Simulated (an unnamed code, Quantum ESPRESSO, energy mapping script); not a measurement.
## Spin model of MnSe from collinear orders

Aim: the exchange couplings of MnSe from the energies of a few collinear orders, and the ordering temperature that they give.

Program: Quantum ESPRESSO 7.5. Level of theory: PBE with U = 4.32 eV on Mn d, ortho-atomic projectors, occupation width 0.15 eV; plane waves, U on orthogonalised atomic orbitals unless named otherwise, collinear spin, no spin–orbit coupling. Results are calculated unless marked as measured.

The database entry behind the starting cell is an old determination (1938), so it need not match the best structure at ambient conditions.

## Step 1: Set-up

It takes space group F-43m (No. 216, cubic). Conventional cell: a = 5.820 Å, b = 5.820 Å, c = 5.820 Å, α = 90.00°, β = 90.00°, γ = 90.00°. Nearest to Mn lie 4 Se at 2.52 Å. Nearest to Se lie 4 Mn at 2.52 Å. Farther neighbours and most contacts between anions are not listed.

A Hubbard U penalises fractional filling of the shell. It raises the cost of virtual hops to the neighbours, so couplings that rest on such hops usually weaken. These runs use Quantum ESPRESSO. Settings are also changed on purpose: occupation width 0.15 eV.

## Step 2: Order 1: parallel, cell A of 4 atoms

Each cell gets its own parallel run on the same mesh, so that most of the mesh error cancels in the differences.

The potential files are GBRV's for PBE; pw.x takes the functional from them.

The input, pw.in:

```
&control
  calculation = 'scf'
  prefix = 'pw'
  outdir = './tmp/'
  pseudo_dir = './pseudo/'
  verbosity = 'low'
/
&system
  ibrav = 0
  nat = 4
  ntyp = 2
  ecutwfc = 45
  ecutrho = 360
  nbnd = 38
  occupations = 'smearing'
  smearing = 'fd'
  degauss = 0.0110248
  nspin = 2
  starting_magnetization(1) = 0.3000
/
&electrons
  conv_thr = 1.0e-08
  electron_maxstep = 120
  mixing_beta = 0.3
  mixing_mode = 'plain'
/
ATOMIC_SPECIES
  Mn 54.9380 Mn.upf
  Se 78.9710 Se.upf
CELL_PARAMETERS angstrom
  0.00000000 -2.91000000 -2.91000000
  -2.91000000 0.00000000 -2.91000000
  2.91000000 2.91000000 -5.82000000
ATOMIC_POSITIONS crystal
  Mn 0.50000000 0.50000000 0.50000000
  Mn 0.00000000 0.00000000 0.00000000
  Se 0.12500000 0.12500000 0.62500000
  Se 0.62500000 0.62500000 0.12500000
K_POINTS automatic
  7 7 7 0 0 0
HUBBARD {ortho-atomic}
U Mn-3d 4.32
```

Run with:

```bash
$ OMP_NUM_THREADS=1 mpirun -n 4 pw.x -nk 4 -in pw.in > pw.out
```

What it wrote:

```text
Program PWSCF v.7.5 starts
[...]
unit-cell volume          =     665.1745 (a.u.)^3
     number of atoms/cell      =            4
[...]
number of electrons       =        42.00
     number of Kohn-Sham states=           38
     kinetic-energy cutoff     =      45.0000  Ry
     charge density cutoff     =     360.0000  Ry
     scf convergence threshold =      1.0E-08
[...]
Exchange-correlation= SLA  PW   PBE  PBE
[...]
Hubbard projectors: ortho-atomic
     Hubbard parameters of DFT+U (Dudarev formulation) in eV:
[...]
atomic species   magnetization
[...]
6 Sym. Ops. (no inversion) found
[...]
number of k points=    44  Fermi-Dirac smearing, width (Ry)=  0.0110
[...]
Number of occupied Hubbard levels =   10.0000
     Atomic wfc used for Hubbard projectors are orthogonalized
[...]
iteration #  1     ecut=    45.00 Ry     beta= 0.30
[...]
Number of occupied Hubbard levels =    9.9741
     total energy              =    -509.43393049 Ry
     estimated scf accuracy    <       0.95028798 Ry
     total magnetization       =    10.00 Bohr mag/cell
     absolute magnetization    =    10.00 Bohr mag/cell
     iteration #  2     ecut=    45.00 Ry     beta= 0.30
[...]
total energy              =    -509.59468410 Ry
     estimated scf accuracy    <       0.04773720 Ry
     total magnetization       =    10.00 Bohr mag/cell
     absolute magnetization    =    10.00 Bohr mag/cell
     iteration #  3     ecut=    45.00 Ry     beta= 0.30
[...]
total energy              =    -509.61068278 Ry
     estimated scf accuracy    <       0.01854727 Ry
     total magnetization       =    10.00 Bohr mag/cell
     absolute magnetization    =    10.00 Bohr mag/cell
     iteration #  4     ecut=    45.00 Ry     beta= 0.30
[...]
total energy              =    -509.61200050 Ry
     estimated scf accuracy    <       0.00258942 Ry
     total magnetization       =    10.00 Bohr mag/cell
     absolute magnetization    =    10.00 Bohr mag/cell
     iteration #  5     ecut=    45.00 Ry     beta= 0.30
[...]
total energy              =    -509.61232840 Ry
     estimated scf accuracy    <       0.00023284 Ry
     total magnetization       =    10.00 Bohr mag/cell
     absolute magnetization    =    10.00 Bohr mag/cell
     iteration #  6     ecut=    45.00 Ry     beta= 0.30
[...]
total energy              =    -509.61240722 Ry
     estimated scf accuracy    <       0.00006629 Ry
     total magnetization       =    10.00 Bohr mag/cell
     absolute magnetization    =    10.00 Bohr mag/cell
     iteration #  7     ecut=    45.00 Ry     beta= 0.30
[...]
total energy              =    -509.61243766 Ry
     estimated scf accuracy    <       0.00003085 Ry
     total magnetization       =    10.00 Bohr mag/cell
     absolute magnetization    =    10.00 Bohr mag/cell
     iteration #  8     ecut=    45.00 Ry     beta= 0.30
[...]
total energy              =    -509.61244516 Ry
     estimated scf accuracy    <       0.00000020 Ry
     total magnetization       =    10.00 Bohr mag/cell
     absolute magnetization    =    10.00 Bohr mag/cell
     iteration #  9     ecut=    45.00 Ry     beta= 0.30
[...]
total energy              =    -509.61244583 Ry
     estimated scf accuracy    <       0.00000008 Ry
     total magnetization       =    10.00 Bohr mag/cell
     absolute magnetization    =    10.00 Bohr mag/cell
     iteration # 10     ecut=    45.00 Ry     beta= 0.30
[...]
total energy              =    -509.61244596 Ry
     estimated scf accuracy    <       0.00000004 Ry
     total magnetization       =    10.00 Bohr mag/cell
     absolute magnetization    =    10.00 Bohr mag/cell
     iteration # 11     ecut=    45.00 Ry     beta= 0.30
[...]
Magnetic moment per site  (integrated on atomic sphere of radius R)
     atom   1 (R=0.253)  charge= 13.0600  magn=  4.4396
     atom   2 (R=0.253)  charge= 13.0603  magn=  4.4397
     atom   3 (R=0.253)  charge=  3.9027  magn=  0.0199
     atom   4 (R=0.253)  charge=  3.9031  magn=  0.0199
     End of self-consistent calculation
     =================== HUBBARD OCCUPATIONS ===================
     ------------------------ ATOM    1 ------------------------
     Tr[ns(  1)] (up, down, total) =   4.96473  0.25234  5.21707
     Atomic magnetic moment for atom   1 =   4.71239
     SPIN  1
     eigenvalues:
       0.991  0.991  0.991  0.997  0.997
     eigenvectors (columns):
      -0.000  0.000 -0.000 -0.555 -0.832
      -0.577 -0.255  0.776  0.000 -0.000
      -0.577 -0.544 -0.609 -0.000  0.000
       0.000 -0.000 -0.000  0.832 -0.555
      -0.577  0.799 -0.167  0.000  0.000
     occupation matrix ns (before diag.):
       0.997  0.000  0.000  0.000 -0.000
       0.000  0.991 -0.000  0.000 -0.000
       0.000 -0.000  0.991 -0.000 -0.000
[...]
------ SPIN UP ------------
          k = 0.0000 0.0000-0.0000 (  3381 PWs)   bands (ev):
   -75.5611 -75.5611 -44.2893 -44.2875 -44.2875 -44.2873 -44.2872 -44.2872
    -6.6616  -6.1227   0.5286   0.5286   0.5287   0.6948   0.6948   1.2805
     1.2805   1.3580   1.3580   1.4503   1.8283   5.9181   5.9181   6.9330
     6.9330   6.9331   7.7948   9.5728  12.5191  12.5191  12.5191  12.9845
    12.9845  14.0906  17.2976  17.5146  17.7340  17.7340
          k = 0.0505 0.0505-0.0505 (  3396 PWs)   bands (ev):
   -75.5611 -75.5611 -44.2892 -44.2875 -44.2875 -44.2874 -44.2872 -44.2872
    -6.6367  -6.1513   0.5284   0.5404   0.5404   0.6913   0.6913   1.1548
     1.2786   1.2786   1.3468   1.3468   2.2621   5.9639   5.9639   6.3979
     6.8749   6.8749   8.2528   9.5769  12.4785  12.6051  12.6051  13.0135
    13.0135  13.9692  17.0566  17.2499  17.2500  17.6992
          k = 0.1010 0.1010-0.1010 (  3402 PWs)   bands (ev):
   -75.5611 -75.5611 -44.2888 -44.2877 -44.2875 -44.2875 -44.2873 -44.2873
    -6.5660  -6.2302   0.5355   0.5721   0.5721   0.6785   0.6785   0.8566
[...]
13.0792  13.5970  16.7314  16.7314  16.7616  17.4722
          k = 0.1515 0.1515-0.1515 (  3390 PWs)   bands (ev):
[...]
13.1140  13.1140  16.5454  16.5454  16.7664  16.8039
          k =-0.1515 0.0505-0.0505 (  3422 PWs)   bands (ev):
[...]
13.4784  14.5259  16.0128  17.3904  17.4523  18.1471
          k =-0.1010 0.1010-0.1010 (  3419 PWs)   bands (ev):
[...]
13.5938  14.3268  16.7314  16.7315  17.0036  17.4966
          k =-0.0505 0.1515-0.1515 (  3410 PWs)   bands (ev):
[...]
13.6721  13.7407  16.1322  16.7281  16.7566  18.0403
          k = 0.0000 0.2020-0.2020 (  3399 PWs)   bands (ev):
[...]
13.2333  13.8557  15.7796  16.1944  17.0127  18.2168
          k =-0.3030-0.1010 0.1010 (  3399 PWs)   bands (ev):
[...]
13.3209  13.8336  15.4942  15.7960  17.6357  17.8316
          k =-0.2525-0.0505 0.0505 (  3387 PWs)   bands (ev):
[...]
13.4792  13.6130  15.0651  16.2560  17.8063  17.9000
          k =-0.2020-0.0000 0.0000 (  3416 PWs)   bands (ev):
[...]
k =-0.3030 0.1010-0.1010 (  3394 PWs)   bands (ev):
[...]
k =-0.2525 0.1515-0.1515 (  3380 PWs)   bands (ev):
[...]
k =-0.2020 0.2020-0.2020 (  3382 PWs)   bands (ev):
[...]
k =-0.1515 0.2525-0.2525 (  3381 PWs)   bands (ev):
[...]
k =-0.4546-0.0505 0.0505 (  3388 PWs)   bands (ev):
[...]
k =-0.4041 0.0000-0.0000 (  3393 PWs)   bands (ev):
[...]
k =-0.3536 0.0505-0.0505 (  3404 PWs)   bands (ev):
[... cut ...]
[...]
k =-0.2525 0.1515-0.1515 (  3380 PWs)   bands (ev):
[...]
k =-0.4546-0.0505 0.0505 (  3388 PWs)   bands (ev):
[...]
k =-0.6061-0.0000 0.0000 (  3409 PWs)   bands (ev):
[...]
k =-0.2525-0.0505-0.1515 (  3387 PWs)   bands (ev):
[...]
k =-0.1010 0.1010-0.3030 (  3397 PWs)   bands (ev):
[...]
k =-0.4041-0.2020 0.0000 (  3392 PWs)   bands (ev):
[...]
k =-0.4041 0.0000-0.2020 (  3395 PWs)   bands (ev):
[...]
k =-0.3536 0.0505-0.2525 (  3388 PWs)   bands (ev):
[...]
k =-0.3030 0.1010-0.3030 (  3380 PWs)   bands (ev):
[...]
k =-0.2525 0.1515-0.3536 (  3379 PWs)   bands (ev):
[...]
k =-0.5556-0.1515-0.0505 (  3384 PWs)   bands (ev):
[...]
k =-0.5051-0.1010-0.1010 (  3395 PWs)   bands (ev):
[...]
k =-0.4546-0.0505-0.1515 (  3386 PWs)   bands (ev):
[...]
k = 0.5051-0.3030 0.1010 (  3387 PWs)   bands (ev):
[...]
k = 0.6061-0.2020 0.0000 (  3387 PWs)   bands (ev):
[...]
k = 0.6566-0.1515-0.0505 (  3399 PWs)   bands (ev):
[...]
k = 0.3536-0.4546 0.2525 (  3390 PWs)   bands (ev):
[...]
16.5812  17.3211  17.8360  18.1653  19.0460  19.8367
          k = 0.5556-0.4546 0.0505 (  3390 PWs)   bands (ev):
[...]
15.9309  15.9737  17.3615  17.6111  19.1515  19.2233
          k = 0.6061-0.4041 0.0000 (  3386 PWs)   bands (ev):
[...]
15.4151  15.6931  17.6038  18.2204  18.5410  19.3795
          k = 0.6566-0.3536-0.0505 (  3400 PWs)   bands (ev):
[...]
10.4959  10.6250  12.4376  13.2677  13.5673  13.7914  14.4191  14.8703
    15.2437  15.2476  17.6907  18.1842  18.6562  19.8202
          k = 0.4546-0.5556 0.1515 (  3381 PWs)   bands (ev):
   -70.4322 -70.4322 -39.2723 -39.2723 -39.2711 -39.2709 -39.2705 -39.2705
    -5.7533  -5.7263   2.6005   2.6563   3.4952   3.6671   4.3544   4.3775
     8.6399   8.7362   9.4124   9.4562   9.6532   9.7434  10.2218  10.2383
    10.3347  10.3979  12.2866  12.3486  13.6592  13.7861  14.7641  15.3377
    15.8472  15.9170  17.3422  17.6045  19.2712  19.5972
     the Fermi energy is     7.4620 ev
!    total energy              =    -509.61244605 Ry
     estimated scf accuracy    <          1.1E-09 Ry
     smearing contrib. (-TS)   =      -0.00018633 Ry
     internal energy E=F+TS    =    -509.61225972 Ry
     The total energy is F=E-TS. E is the sum of the following terms:
     one-electron contribution =    -326.39304168 Ry
     hartree contribution      =     173.55133287 Ry
     xc contribution           =    -112.99932982 Ry
     ewald contribution        =    -243.85749284 Ry
     Hubbard energy            =       0.08627175 Ry
     total magnetization       =    10.00 Bohr mag/cell
     absolute magnetization    =    10.00 Bohr mag/cell
     convergence has been achieved in  11 iterations
=------------------------------------------------------------------------------=
   JOB DONE.
=------------------------------------------------------------------------------=
```

Run time: 57 s. Hardware: 4 MPI ranks of Arm Neoverse V2, shared host; peak memory 0.71 GiB; 3.8 min of CPU time.

Spin moment in the sphere by atom:

```tsv
atom	spin moment in the sphere (μB)
Mn1	4.44
Mn2	4.44
Se3	0.02
Se4	0.02
```

The run ends ferromagnetic.

## Step 3: Compensated +− start in cell A (4 atoms)

This order reverses 6 of the 12 neighbours at 4.12 Å, 6 of the 6 neighbours at 5.82 Å and 12 of the 24 neighbours at 7.13 Å, counted for an average magnetic atom.

Changes to pw.in since step 2:

```diff
@@ -10,6 +10,6 @@
   nat = 4
-  ntyp = 2
+  ntyp = 3
   ecutwfc = 45
   ecutrho = 360
-  nbnd = 38
+  nbnd = 33
   occupations = 'smearing'
@@ -19,2 +19,3 @@
   starting_magnetization(1) = 0.3000
+  starting_magnetization(2) = -0.3000
 /
@@ -27,3 +28,4 @@
 ATOMIC_SPECIES
-  Mn 54.9380 Mn.upf
+  Mn1 54.9380 Mn.upf
+  Mn2 54.9380 Mn.upf
   Se 78.9710 Se.upf
@@ -34,4 +36,4 @@
 ATOMIC_POSITIONS crystal
-  Mn 0.50000000 0.50000000 0.50000000
-  Mn 0.00000000 0.00000000 0.00000000
+  Mn1 0.50000000 0.50000000 0.50000000
+  Mn2 0.00000000 0.00000000 0.00000000
   Se 0.12500000 0.12500000 0.62500000
@@ -41,2 +43,3 @@
 HUBBARD {ortho-atomic}
-U Mn-3d 4.32
+U Mn1-3d 4.32
+U Mn2-3d 4.32
```

What it wrote:

```text
[banner, memory and clock lines left out]
Program PWSCF v.7.5 starts
[...]
unit-cell volume          =     665.1745 (a.u.)^3
     number of atoms/cell      =            4
[...]
number of electrons       =        42.00
     number of Kohn-Sham states=           33
     kinetic-energy cutoff     =      45.0000  Ry
     charge density cutoff     =     360.0000  Ry
     scf convergence threshold =      1.0E-08
[...]
Exchange-correlation= SLA  PW   PBE  PBE
[...]
Hubbard projectors: ortho-atomic
     Hubbard parameters of DFT+U (Dudarev formulation) in eV:
[...]
atomic species   magnetization
[...]
6 Sym. Ops. (no inversion) found
[...]
number of k points=    44  Fermi-Dirac smearing, width (Ry)=  0.0110
[...]
Number of occupied Hubbard levels =   10.0000
     Atomic wfc used for Hubbard projectors are orthogonalized
[...]
iteration #  1     ecut=    45.00 Ry     beta= 0.30
[...]
Number of occupied Hubbard levels =    9.9912
     total energy              =    -509.43916291 Ry
     estimated scf accuracy    <       0.95345617 Ry
     total magnetization       =     0.00 Bohr mag/cell
     absolute magnetization    =     9.70 Bohr mag/cell
     iteration #  2     ecut=    45.00 Ry     beta= 0.30
[...]
total energy              =    -509.59996240 Ry
     estimated scf accuracy    <       0.04925388 Ry
     total magnetization       =     0.00 Bohr mag/cell
     absolute magnetization    =     9.74 Bohr mag/cell
     iteration #  3     ecut=    45.00 Ry     beta= 0.30
[...]
total energy              =    -509.61801500 Ry
     estimated scf accuracy    <       0.02002682 Ry
     total magnetization       =    -0.00 Bohr mag/cell
     absolute magnetization    =     9.73 Bohr mag/cell
[...]
total energy              =    -509.62075560 Ry
[...]
iteration # 11     ecut=    45.00 Ry     beta= 0.30
[...]
total energy              =    -509.62075567 Ry
     estimated scf accuracy    <       0.00000004 Ry
     total magnetization       =    -0.00 Bohr mag/cell
     absolute magnetization    =     9.77 Bohr mag/cell
     iteration # 12     ecut=    45.00 Ry     beta= 0.30
[...]
Magnetic moment per site  (integrated on atomic sphere of radius R)
     atom   1 (R=0.253)  charge= 13.0657  magn=  4.3872
     atom   2 (R=0.253)  charge= 13.0660  magn= -4.3873
     atom   3 (R=0.253)  charge=  3.8980  magn=  0.0074
[...]
k = 0.0505 0.0505-0.0505 (  3396 PWs)   bands (ev):
[...]
13.8814
          k = 0.1010 0.1010-0.1010 (  3402 PWs)   bands (ev):
[...]
14.0259
          k = 0.1515 0.1515-0.1515 (  3390 PWs)   bands (ev):
[...]
k =-0.1515 0.0505-0.0505 (  3422 PWs)   bands (ev):
[...]
k =-0.1010 0.1010-0.1010 (  3419 PWs)   bands (ev):
[...]
k =-0.0505 0.1515-0.1515 (  3410 PWs)   bands (ev):
[...]
k = 0.0000 0.2020-0.2020 (  3399 PWs)   bands (ev):
[...]
k =-0.3030-0.1010 0.1010 (  3399 PWs)   bands (ev):
[...]
k =-0.2525-0.0505 0.0505 (  3387 PWs)   bands (ev):
[...]
k =-0.2020-0.0000 0.0000 (  3416 PWs)   bands (ev):
[...]
[... cut ...]
[...]
k =-0.6061-0.0000 0.0000 (  3409 PWs)   bands (ev):
[...]
k =-0.2525-0.0505-0.1515 (  3387 PWs)   bands (ev):
[...]
k =-0.4041-0.2020 0.0000 (  3392 PWs)   bands (ev):
[...]
k =-0.3030 0.1010-0.3030 (  3380 PWs)   bands (ev):
[...]
k =-0.2525 0.1515-0.3536 (  3379 PWs)   bands (ev):
[...]
k =-0.5556-0.1515-0.0505 (  3384 PWs)   bands (ev):
[...]
k =-0.5051-0.1010-0.1010 (  3395 PWs)   bands (ev):
[...]
k =-0.4546-0.0505-0.1515 (  3386 PWs)   bands (ev):
[...]
k = 0.5051-0.3030 0.1010 (  3387 PWs)   bands (ev):
[...]
k = 0.6061-0.2020 0.0000 (  3387 PWs)   bands (ev):
[...]
k = 0.6566-0.1515-0.0505 (  3399 PWs)   bands (ev):
[...]
k = 0.3536-0.4546 0.2525 (  3390 PWs)   bands (ev):
[...]
k = 0.5556-0.4546 0.0505 (  3390 PWs)   bands (ev):
[...]
k = 0.6061-0.4041 0.0000 (  3386 PWs)   bands (ev):
[...]
k = 0.6566-0.3536-0.0505 (  3400 PWs)   bands (ev):
[...]
14.8027
          k = 0.4546-0.5556 0.1515 (  3381 PWs)   bands (ev):
[...]
2.6949   3.6248   4.1564   4.6055   4.8555   8.8435   9.2620   9.6155
     9.9556  10.2155  11.5026  11.7480  12.6273  13.4494  14.1540  14.7834
    15.4300
     the Fermi energy is     7.3900 ev
!    total energy              =    -509.62075573 Ry
     estimated scf accuracy    <          3.6E-09 Ry
     smearing contrib. (-TS)   =      -0.00002394 Ry
     internal energy E=F+TS    =    -509.62073180 Ry
     The total energy is F=E-TS. E is the sum of the following terms:
     one-electron contribution =    -326.50127089 Ry
     hartree contribution      =     173.62192218 Ry
     xc contribution           =    -112.98061626 Ry
     ewald contribution        =    -243.85749284 Ry
     Hubbard energy            =       0.09672600 Ry
     total magnetization       =    -0.00 Bohr mag/cell
     absolute magnetization    =     9.77 Bohr mag/cell
     convergence has been achieved in  12 iterations
```

It took 57 s on 4 MPI ranks; peak memory 0.81 GiB; 3.8 min of CPU time.

Spin moment in the sphere by atom:

```tsv
atom	spin moment in the sphere (μB)
Mn1	4.39
Mn2	-4.39
Se3	0.01
Se4	-0.01
```

The run ends antiferromagnetic, 57.08 meV a magnetic atom below the parallel order of its cell.

## Step 4: Parallel start in cell B (4 atoms)

The parallel order again, as the reference for this cell.

This run holds the same structure in another cell (c 7.128 → 5.820 Å, α 73.2 → 90.0°, β 73.2 → 90.0°, γ 60.0 → 90.0°).

The input, pw.in:

```
&control
  calculation = 'scf'
  prefix = 'pw'
  outdir = './tmp/'
  pseudo_dir = './pseudo/'
  verbosity = 'low'
/
&system
  ibrav = 0
  nat = 4
  ntyp = 2
  ecutwfc = 45
  ecutrho = 360
  nbnd = 38
  occupations = 'smearing'
  smearing = 'fd'
  degauss = 0.0110248
  nspin = 2
  starting_magnetization(1) = 0.3000
/
&electrons
  conv_thr = 1.0e-08
  electron_maxstep = 120
  mixing_beta = 0.3
  mixing_mode = 'plain'
/
ATOMIC_SPECIES
  Mn 54.9380 Mn.upf
  Se 78.9710 Se.upf
CELL_PARAMETERS angstrom
  0.00000000 -2.91000000 -2.91000000
  0.00000000 2.91000000 -2.91000000
  5.82000000 0.00000000 0.00000000
ATOMIC_POSITIONS crystal
  Mn 0.50000000 0.50000000 0.50000000
  Mn 0.00000000 0.00000000 0.00000000
  Se 0.00000000 0.50000000 0.75000000
  Se 0.50000000 0.00000000 0.25000000
K_POINTS automatic
  6 6 4 0 0 0
HUBBARD {ortho-atomic}
U Mn-3d 4.32
```

What it wrote:

```text
[banner, memory and clock lines left out]
Program PWSCF v.7.5 starts
[...]
unit-cell volume          =     665.1745 (a.u.)^3
     number of atoms/cell      =            4
[...]
number of electrons       =        42.00
     number of Kohn-Sham states=           38
     kinetic-energy cutoff     =      45.0000  Ry
     charge density cutoff     =     360.0000  Ry
[...]
The total energy is F=E-TS. E is the sum of the following terms:
     one-electron contribution =    -326.39388689 Ry
     hartree contribution      =     173.55252385 Ry
     xc contribution           =    -112.99958306 Ry
     ewald contribution        =    -243.85749284 Ry
     Hubbard energy            =       0.08626962 Ry
     total magnetization       =    10.00 Bohr mag/cell
     absolute magnetization    =    10.00 Bohr mag/cell
     convergence has been achieved in  11 iterations
[key lines of the parts left out:]
!    total energy              =    -509.61237441 Ry
the Fermi energy is     7.4510 ev
```

It took 37 s on 4 MPI ranks; peak memory 0.75 GiB; 2.4 min of CPU time.

The run ends ferromagnetic. For each magnetic atom its energy differs from the parallel run of the first cell by 0.55 meV, an error that one common reference would have brought in.

[end of part 1 of 2]

[Logs and program files are shortened in this print: banners, set-up blocks, solver, clock and traceback lines can be left out without a mark of their own.]

[Logs are printed without paths, hosts, clocks, repeated set-up lines and the standing remarks that a program may print on its own settings, such as how far it seeks lower states.]

[Hosts, paths, dates, database ids (printed as entryN), source tags and the programs' standing remarks are cut or masked in the printed files.]

[Where a cell is said to come from a database of computed structures, the database is the Materials Project.]
